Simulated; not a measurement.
# Bands by layer and vacuum level of trilayer T-PtS2, part 4 of 4

Wanted: the bands by layer, the work function or ionisation potential, and valence spectra of trilayer T-PtS2.

DFT, PBE, plane-wave PAW, default files, scalar-relativistic (the session's first sound run).

So far, gap on the k-mesh (eV): step 2 (the crystal that the slab is cut from) 0.840.

### 5. With spin–orbit coupling

This step: DFT, PBE, plane-wave PAW, default files, with spin-orbit coupling.

Spin–orbit coupling splits and shifts levels of heavy atoms, so the bands are solved again with spinors.

Input file input.yaml:

```yaml
crystal:
  lattice:
    - [3.566666511, 0.0, 0.0]
    - [-1.7833332555, 3.0888238053, 0.0]
    - [0.0, 0.0, 27.3652152]
  atoms:
    - { symbol: S, position: [0.3333333333, 0.6666666667, 0.718105142] }
    - { symbol: Pt, position: [0.0, 0.0, 0.6728457604] }
    - { symbol: S, position: [0.6666666667, 0.3333333333, 0.628744439] }
    - { symbol: S, position: [0.3333333333, 0.6666666667, 0.544407501] }
    - { symbol: Pt, position: [0.0, 0.0, 0.5] }
    - { symbol: S, position: [0.6666666667, 0.3333333333, 0.455592499] }
    - { symbol: S, position: [0.3333333333, 0.6666666667, 0.371255561] }
    - { symbol: Pt, position: [0.0, 0.0, 0.3271542396] }
    - { symbol: S, position: [0.6666666667, 0.3333333333, 0.281894858] }
kpoints:
  mp_grid: { grid: [12, 12, 1] }
  band_path:
    path:
      - [0.3333333333333, 0.3333333333333, 0.0]
      - [0.0, 0.0, 0.0]
      - [0.5, 0.0, 0.0]
      - [0.3333333333333, 0.3333333333333, 0.0]
    npoints: 20
scf:
  occupations: { method: fermi_dirac, width: 0.02 }
  n_extra_bands: 20
hamiltonian:
  xc: pbe
  pseudopotentials: { kind: paw_fr }
output:
  forces: true
  write_potential: true
  volumetric_format: []
  fatbands: true
magnetization:
  noncollinear: true
  spin_orbit: true
```

Started as:

```console
$ dft run input.yaml --threads 4 --pin off --max-ram 12288MiB --backend cpu --events-out ev --progress --plain --runs-dir out
```

Numbers of over 12 decimals in the logs are rounded to 6 here.

What it wrote:

```text
[...]
non-collinear run that drives no moment, with spin-orbit: no starting moment large enough to seed its density (crystal.atoms[].spin), no starting occupations that ask for one, no magnetisation constraint and no magnetic field, so the semilocal B_xc is pinned to zero
Crystal: 9 atoms, lattice volume = 301.477 Å³
Basis set: ecut = 420 eV, 5821 PW (Γ), exchange–correlation on 48×48×384 points (8 copies of the dense FFT grid, shifted against one another)
Bands: 110, of which v1, the nominal top of the filled ones, is band 90 counted from 1 (89 counted from 0)
Symmetry: 12 space group operations + 12 with time reversal
[...]
k-points: 19 of 144
Projection manifold: j_resolved (fully-relativistic pseudo-atomic orbitals)
[...]
SCF iter   1: F=—  HF=-43092.380496 eV  |F-HF|=—  |Δ(HF+E_count)|=         —  Δρ=7.70e-2  dr2=2.12e1  dr2_m=0.00e0 (ungated)  ethr=3.10e-3  |M|=0.00e0 ∫|m|=0.00e0 μB  |m|>n=0.0e0 m-floor=0.0e0 τ_xc=0.0e0  β_m=0.30  ⟨swp⟩=10.6  Hψ=5899  notcnv=0  defer=20
[...]
spin=Noncollinear: Resta preconditioning applied to the charge; magnetization (m_x, m_y, m_z) channels mix plain (no charge-response kernel on spin).
SCF iter   2: F=—  HF=-43088.632718 eV  |F-HF|=—  |Δ(HF+E_count)|=    3.75e0  Δρ=3.16e-2  dr2=1.37e0  dr2_m=0.00e0 (ungated)  ethr=3.10e-3  |M|=0.00e0 ∫|m|=0.00e0 μB  |m|>n=0.0e0 m-floor=0.0e0 τ_xc=0.0e0  β_m=0.35  ⟨swp⟩=3.8  Hψ=2162  notcnv=0  defer=266
[...]
SCF iter  10: F=-43088.448737 eV  HF=-43088.448737 eV  |F-HF|=1.76e-8  |Δ(HF+E_count)|=   5.86e-8  Δρ=3.06e-6  dr2=4.96e-8  dr2_m=0.00e0 (ungated)  ethr=1.11e-10  |M|=0.00e0 ∫|m|=0.00e0 μB  |m|>n=0.0e0 m-floor=0.0e0 τ_xc=0.0e0  ⟨swp⟩=19.7  Hψ=9712  notcnv=0
SCF 1 converged in 10 iterations: F = -43088.448737 eV  dr2 = 4.96e-8
[...]
SCF converged after 10 iterations
Magnetization: |M| = 0.0000 μB,  M = (+0.0000, +0.0000, +0.0000) μB
Absolute magnetization: 0.0000 μB (∫|m|)
  site 0: m = (+0.0000, +0.0000, +0.0000) μB, |m| = 0.0000 μB  (R = 0.99 Å)
  site 1: m = (+0.0000, +0.0000, +0.0000) μB, |m| = 0.0000 μB  (R = 0.98 Å)
  site 2: m = (+0.0000, +0.0000, +0.0000) μB, |m| = 0.0000 μB  (R = 0.98 Å)
  site 3: m = (+0.0000, +0.0000, +0.0000) μB, |m| = 0.0000 μB  (R = 0.99 Å)
  site 4: m = (+0.0000, +0.0000, +0.0000) μB, |m| = 0.0000 μB  (R = 0.99 Å)
  site 5: m = (+0.0000, +0.0000, +0.0000) μB, |m| = 0.0000 μB  (R = 0.99 Å)
  site 6: m = (+0.0000, +0.0000, +0.0000) μB, |m| = 0.0000 μB  (R = 0.98 Å)
  site 7: m = (+0.0000, +0.0000, +0.0000) μB, |m| = 0.0000 μB  (R = 0.98 Å)
  site 8: m = (+0.0000, +0.0000, +0.0000) μB, |m| = 0.0000 μB  (R = 0.99 Å)
Free energy (F): -43088.448737 eV
[...]
Internal energy: -43088.448737 eV  (E = F + TS)
E sigma→0 (E₀):  -43088.448737 eV
Fermi energy:    3.939664 eV
[...]
--- Forces (eV/Å), atoms counted from 1 ---
  atom   1  S      0.00000000    -0.00000000     0.11215244
  atom   2  Pt     0.00000000     0.00000000     0.14317218
  atom   3  S      0.00000000     0.00000000     0.04514708
  atom   4  S     -0.00000000    -0.00000000     0.00006977
  atom   5  Pt     0.00000000    -0.00000000     0.00000000
  atom   6  S      0.00000000     0.00000000    -0.00006977
  atom   7  S     -0.00000000    -0.00000000    -0.04514708
  atom   8  Pt    -0.00000000    -0.00000000    -0.14317218
  atom   9  S     -0.00000000     0.00000000    -0.11215244
  max |Σ_I F_I| component: 2.78e-17 eV/Å
--- Band table (eV; the first three rows and the last of 19) ---
  k-point 0: bands = [... 86 lower, 2.8300, 2.8300, 3.5577, 3.5577, 5.2717, 5.2717, 5.5387, 5.5387, ... 16 higher]
  k-point 1: bands = [... 86 lower, 3.2495, 3.2495, 3.6038, 3.6038, 5.0595, 5.0595, 5.2298, 5.2298, ... 16 higher]
  k-point 2: bands = [... 86 lower, 3.1134, 3.1134, 3.5105, 3.5105, 4.7587, 4.7587, 4.8536, 4.8536, ... 16 higher]
  k-point 18: bands = [... 86 lower, 1.9445, 1.9445, 2.1569, 2.1569, 4.2785, 4.2785, 4.4618, 4.4618, ... 16 higher]
```

Wall time 5.1 min (4 threads of Arm Neoverse V1, shared host); peak memory 2.9 GiB; 20 min of CPU time.

This step gave:

```
free energy                                                         : -43088.4487 eV
Fermi energy                                                        : 3.940 eV
gap on the k-mesh                                                   : 0.6747 eV
gap on the path                                                     : 0.6284 eV
least direct gap on the path                                        : 1.146 eV
valence top on path                                                 : 0.0031 eV
ionisation potential, upper face                                    : 5.419 eV
upper vacuum level less the lowest empty level (Kohn–Sham affinity) : 4.790 eV
ionisation potential, lower face                                    : 5.419 eV
```

The electronic bands at the labelled points (eV, zero at the valence-band maximum; v1 is the highest filled band, c1 the lowest empty one):

| point | v4 | v3 | v2 | v1 | c1 | c2 | c3 | c4 |
| --- | --- | --- | --- | --- | --- | --- | --- | --- |
| K | -1.66 | -1.66 | -1.45 | -1.45 | 0.68 | 0.68 | 0.86 | 0.86 |
| halfway | -0.90 | -0.90 | -0.56 | -0.56 | 0.79 | 0.79 | 1.11 | 1.11 |
| Γ | -0.77 | -0.77 | -0.05 | -0.05 | 1.67 | 1.67 | 1.94 | 1.94 |
| halfway | -0.96 | -0.96 | -0.46 | -0.46 | 0.69 | 0.69 | 1.14 | 1.14 |
| M | -2.06 | -2.06 | -1.49 | -1.49 | 1.41 | 1.41 | 1.44 | 1.44 |
| halfway | -1.51 | -1.51 | -1.37 | -1.37 | 1.01 | 1.01 | 1.24 | 1.24 |
| K | -1.66 | -1.66 | -1.45 | -1.45 | 0.68 | 0.68 | 0.86 | 0.86 |

The two runs compared:

| quantity | this run | base run | difference |
| --- | --- | --- | --- |
| ionisation potential, upper face (eV) | 5.4186 | 5.4215 | -0.00290 |
| upper vacuum level less the lowest empty level (Kohn–Sham affinity) (eV) | 4.7896 | 4.8385 | -0.0489 |
| gap on the path (eV) | 0.6284 | 0.583 | 0.0454 |
| gap on the k-mesh (eV) | 0.67473 | 0.63878 | 0.0360 |

One result that differs is the gap on the path, 0.628 eV against 0.583 eV.

### 6. Outcome

| Quantity | Value |
| --- | --- |
| ionisation potential | 5.42 eV |
| electron affinity (Kohn–Sham) | 4.84 eV |
| Pt 5d centre of the filled part above −10 eV, from the plotted curve, middle | -4.28 eV |

What this shows: The valence top of trilayer T-PtS2 lies 5.42 eV below the vacuum and the lowest empty level 4.84 eV without spin–orbit coupling (5.42 and 4.79 eV with it). The gap on the path is indirect, from a point between K and Γ to a point between Γ and M; with spin–orbit coupling it is indirect, between two points on the line from Γ to M, 0.63 eV. At 21.2 eV the valence spectrum has its highest listed peaks within 10.8 eV at 1.7 eV (S 3p), 3.1 eV (Pt 5d), 4.5 eV (Pt 5d) and 6.2 eV (Pt 5d). At 1486.7 eV the valence spectrum has its highest listed peaks within 13 eV at 3.1 eV (Pt 5d), 4.4 eV (Pt 5d) and 6.2 eV (Pt 5d). The shell named is the one with most of the intensity, cross sections included, not always the one with most states there. With spin-orbit coupling on, the ionisation potential stays within 0.02 eV. Where the k-mesh misses a band edge that the path finds, ionisation potential and affinity are moved to the path's edges (steps: bands and soc). The affinity uses the Kohn–Sham gap, which is too small, so the true affinity is lower and the true ionisation potential usually higher.

[Logs are printed without paths, hosts, clocks, repeated set-up lines and the standing remarks that a program may print on its own settings, such as how far it seeks lower states.]

[Hosts, paths, dates, database ids (printed as entryN), source tags and the programs' standing remarks are cut or masked in the printed files.]

[Maps of the electrostatic potential energy from the program leave out the sawtooth potential of an applied field or a dipole correction, so their vacuum need not be flat; work functions include it.]
